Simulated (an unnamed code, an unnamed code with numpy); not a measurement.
# AlP: band edges against volume, part 2 of 2

How does the volume move the gap of AlP?

unnamed code; DFT LDA, scalar-relativistic, plane waves, PAW.

So far, gap on the ground-state mesh (eV): step 2 (the cell as tabulated) 1.44; step 5 (smearing width 0.01 eV, V/V0 1.06) 1.54; step 8 (smearing width 0.01 eV, V/V0 1.03) 1.49; step 11 (smearing width 0.01 eV, V/V0 0.97) 1.38; step 14 (smearing width 0.01 eV, V/V0 0.94) 1.31.

The database entry behind the starting cell differs from later determinations by our own check (0.1 to 0.3 % short, probably kX units), so it need not match the best structure at ambient conditions.

### Step 16. Band mesh and path, band mesh 16×16×16, V/V0 0.9 (continued)

The electronic bands at the labelled points (eV, zero at the Fermi level of the run; v1 is the highest filled band, c1 the lowest empty one):

```tsv
point	v3	v2	v1	c1	c2	c3	c4
Γ	-0.61	-0.61	-0.61	3.46	4.01	4.01	4.01
halfway	-3.60	-2.06	-2.06	2.14	3.42	6.78	6.78
X	-6.35	-2.96	-2.96	0.61	1.67	11.19	11.19
halfway	-6.25	-3.65	-2.85	1.04	2.49	9.83	10.27
U	-6.00	-4.53	-2.54	1.59	4.57	8.17	8.61
jump to K	-6.00	-4.53	-2.54	1.59	4.57	8.17	8.61
halfway	-4.26	-2.81	-1.05	3.92	4.79	5.02	5.93
Γ	-0.61	-0.61	-0.61	3.46	4.01	4.01	4.01
halfway	-4.03	-1.09	-1.09	3.01	4.61	4.61	6.91
L	-6.70	-1.44	-1.44	2.47	4.14	4.14	7.76
halfway	-6.26	-3.49	-2.29	3.30	4.00	6.51	7.40
W	-5.86	-4.25	-3.84	3.62	5.47	5.76	6.01
halfway	-6.15	-3.61	-3.46	1.83	2.93	8.42	8.86
X	-6.35	-2.96	-2.96	0.61	1.67	11.19	11.19
```

On this path the gap is indirect, 1.22 eV, with the valence top at Γ and the conduction bottom at X. The least direct gap is 3.56 eV.

### Step 17. Curvature at the band edges, V/V0 0.9

input.yaml

```yaml
crystal:
  lattice:
    - [0.0, 2.6314413177, 2.6314413177]
    - [2.6314413177, 0.0, 2.6314413177]
    - [2.6314413177, 2.6314413177, 0.0]
  atoms:
    - { symbol: Al, position: [0.0, 0.0, 0.0] }
    - { symbol: P, position: [0.75, 0.75, 0.75] }
kpoints:
  mp_grid: { grid: [8, 8, 8] }
hamiltonian:
  xc: lda
scf:
  occupations: { method: gaussian, width: 0.01 }
  n_extra_bands: 8
output:
  eigenvalues: true
  eigenstates:
    kpoints:
      - [0.0, -0.5, -0.5]
      - [0.0, -0.496649545, -0.496649545]
      - [0.003350455, -0.5, -0.496649545]
      - [0.003350455, -0.496649545, -0.5]
      - [0.00236913, -0.49763087, -0.495261741]
      - [-0.00236913, -0.49763087, -0.5]
      - [0.00236913, -0.495261741, -0.49763087]
      - [-0.00236913, -0.5, -0.49763087]
      [... 98 more points cut here ...]
checkpoint:
  read: start.run
  write: ck
  compress: false
  write_wavefunctions: false
  write_every: 100000
```

On the command line:

```bash
$ dft run input.yaml --threads 4 --pin off --max-ram 8192MiB --backend cpu --events-out ev --progress --plain --runs-dir out
```

Run time: 1 s. Hardware: 4 threads of Arm Neoverse V2, shared host; peak memory 0.27 GiB.

Principal masses from central differences at 0.008 and 0.03 1/Å; none where several bands meet, where no mass tensor could be fitted or where the gap at the point is too small for a parabola. Band extrema:

```tsv
band	point	k1	k2	k3	valleys in the zone	degeneracy	E - E_VBM (eV)	direct gap there (eV)	m1 (m_e)	m2 (m_e)	m3 (m_e)	DOS mass of one valley (m_e)	conductivity mass (m_e)	non-parabolicity (1/eV)
conduction	X	0	-0.5	-0.5	3	1	1.217	3.564	0.228	0.228	0.712	0.333	0.295	-
valence	Γ	0	0	0	1	3	0	4.067	-	-	-	-	-	-
```

At V/V0 = 0.9 the gap is 1.22 eV, from Γ to X, against 1.31 eV (Γ to X) at 0.94.

### Step 18. Another volume, V/V0 0.85

The cell differs from the one that the last finished run ended in (a 3.721 → 3.651 Å, b 3.721 → 3.651 Å, c 3.721 → 3.651 Å).

input.yaml

```yaml
crystal:
  lattice:
    - [0.0, 2.5817795805, 2.5817795805]
    - [2.5817795805, 0.0, 2.5817795805]
    - [2.5817795805, 2.5817795805, 0.0]
  atoms:
    - { symbol: Al, position: [0.0, 0.0, 0.0] }
    - { symbol: P, position: [0.75, 0.75, 0.75] }
kpoints:
  mp_grid: { grid: [8, 8, 8] }
hamiltonian:
  xc: lda
scf:
  occupations: { method: gaussian, width: 0.02 }
output:
  forces: true
  stress: true
  eigenvalues: true
```

Run time: 0.34 s. Hardware: 4 threads; peak memory 0.27 GiB; 0.92 s of CPU time.

The run ends at a pressure of 18.81 GPa.

### Step 19. Band mesh and path, band mesh 16×16×16, V/V0 0.85

input.yaml, the sections that differ from step 18:

```yaml
kpoints:
  mp_grid: { grid: [8, 8, 8] }
  band_path:
    path:
      - [[0.0, 0.0, 0.0], [-0.5, -0.5, 0.0], [-0.375, -0.375, 0.25]]
      - [[-0.375, 0.0, 0.375], [0.0, 0.0, 0.0], [0.0, 0.0, 0.5], [-0.5, -0.25, 0.25], [-0.5, -0.5, 0.0]]
    npoints: 8
scf:
  occupations: { method: gaussian, width: 0.01 }
  n_extra_bands: 8
output:
  eigenvalues: true
  boltztrap: { nscf_kmesh: [16, 16, 16] }
checkpoint:
  read: start.run
  write: ck
  compress: false
  write_wavefunctions: false
  write_every: 100000
# crystal, hamiltonian: as in step 18
```

It took 1.2 s on 4 threads; peak memory 0.27 GiB.

### Step 20. Curvature at the band edges, V/V0 0.85

input.yaml, the sections that differ from step 19:

```yaml
kpoints:
  mp_grid: { grid: [8, 8, 8] }
output:
  eigenvalues: true
  eigenstates:
    kpoints:
      - [0.0, -0.5, -0.5]
      - [0.0, -0.496712776, -0.496712776]
      - [0.003287224, -0.5, -0.496712776]
      - [0.003287224, -0.496712776, -0.5]
      - [0.002324418, -0.497675582, -0.495351163]
      - [-0.002324418, -0.497675582, -0.5]
      - [0.002324418, -0.495351163, -0.497675582]
      - [-0.002324418, -0.5, -0.497675582]
      [... 98 more points cut here ...]
# crystal, hamiltonian, scf, checkpoint: as in step 19
```

The job ended after 0.87 s (4 threads; peak memory 0.27 GiB; 2.9 s of CPU time).

At V/V0 = 0.85 the gap is 1.08 eV, from Γ to X, against 1.22 eV (Γ to X) at 0.9.

### Step 21. The series

This step: DFT LDA, scalar-relativistic, plane waves, PAW (unnamed code with numpy post-processing).

Series, by row:

```tsv
V/V0	pressure (GPa)	gap (eV)	VBM	CBM	electron conductivity mass (m_e)	hole conductivity mass (m_e)
1.06	-5.3	1.542	Γ	X	0.327	0.6
1.03	-3.24	1.492	Γ	X	0.321	0.557
0.97	1.98	1.378	Γ	X	0.309	0.53
0.94	5.26	1.313	Γ	X	0.303	0.515
0.9	10.51	1.217	Γ	X	0.295	0.495
0.85	18.81	1.079	Γ	X	0.284	0.469
```

Gap against pressure:

```tsv
pressure (GPa)	gap (eV)
-5.30	1.54
-3.24	1.49
1.98	1.38
5.26	1.31
10.51	1.22
18.81	1.08
```

### Step 22. What came out

```
V/V0, first and last                             : 1.06 and 0.85
pressure (GPa), first and last                   : -5.3 and 18.81
gap (eV), first and last                         : 1.542 and 1.079
electron conductivity mass (m_e), first and last : 0.327 and 0.284
hole conductivity mass (m_e), first and last     : 0.6 and 0.469
```

What this shows: A parabola through the 4 points from -5.3 to 5.3 GPa with the conduction minimum at X gives a gap of 1.42 eV and a slope of -22 meV/GPa at zero pressure. The gap narrows with pressure over the whole range. A real crystal may change phase within this range. Semilocal functionals usually give gaps that are too small, and light masses that are too light along with them. Without spin–orbit coupling the valence top is threefold; the coupling would split off one band and change the heavy-hole masses.

[Launcher and loader lines and one remark on files are left out of these logs.]

[Logs are printed without paths, hosts, clocks, repeated set-up lines and the standing remarks that a program may print on its own settings, such as how far it seeks lower states.]

[Hosts, paths, dates, database ids (printed as entryN), source tags and the programs' standing remarks are cut or masked in the printed files.]
